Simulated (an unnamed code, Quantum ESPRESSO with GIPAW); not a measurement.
# Which form of MgO? 17O NMR of its polymorphs

All values are calculated: GIPAW with PBEsol, plane-wave PAW files from pslibrary 1.0.0 recipes, without spin-orbit coupling and without the macroscopic shape term, which differs by a few ppm between crystals (Quantum ESPRESSO with GIPAW, a patched development version); field gradients by the unnamed code, PAW set soft_2.

Some cells are computed entries of the Materials Project and may be hypothetical forms.

3 structures of MgO from crystal databases, some of which may be hypothetical or stable only far from ambient conditions:

```
form  space group  atoms in the primitive cell     its edges (Å)                geometry                 O sites
   A       P6_3mc                            4  3.30, 3.30, 5.02  atoms and cell relaxed  bound to Mg4 (2 atoms)
   B     P6_3/mmc                            4  3.49, 3.49, 4.18           atoms relaxed  bound to Mg5 (2 atoms)
   C        Pm-3n                           12  5.64, 5.64, 5.64           atoms relaxed  bound to Mg4 (6 atoms)
```

One of them gives these 17O lines:

```
σ_iso (ppm)  relative area  span (ppm)  |C_Q| (MHz)   η_Q
      191.0              1         1.9         0.12  0.00
```

**Question.** Which form is it?

Form A (P6_3mc). The calculated lines of all forms:

```
form  σ_iso (ppm)  relative area  span (ppm)  |C_Q| (MHz)   η_Q
   A        191.0              1         1.9         0.12  0.00
   B        184.3              1        21.4         0.38  0.00
   C        226.0              1        60.5         0.97  0.00
```

What tells it apart: from B, the quadrupolar coupling (0.12 against 0.38 MHz, means over sites by area); from C, the quadrupolar coupling (0.12 against 0.97 MHz, means over sites by area).

Measured cost of this study's runs, whether or not they are used above (PBEsol, MgO), on shared hosts:

| program | run | atoms | k-mesh | cutoff | hardware | wall time |
| --- | --- | --- | --- | --- | --- | --- |
| unnamed code | SCF and fields at the nuclei | 12 | 4×4×4 | 420 eV | 4 threads of AMD EPYC 9R45 (Zen 5) | 0.64 s |
| unnamed code | SCF and fields at the nuclei | 4 | 7×7×6 | 420 eV | 4 threads of Arm Neoverse V1 | 0.56 s |
| unnamed code | SCF and fields at the nuclei | 4 | 6×6×4 | 420 eV | 2 threads of Arm Neoverse V2 | 0.99 s |

Each time is that of one step. Some steps read the files of earlier runs, which need not all be listed here.

[Logs are printed without paths, hosts, clocks, repeated set-up lines and the standing remarks that a program may print on its own settings, such as how far it seeks lower states.]

[Hosts, paths, dates, database ids (printed as entryN), source tags and the programs' standing remarks are cut or masked in the printed files.]

[This study's Quantum ESPRESSO runs used a patched development version (8.0dev).]
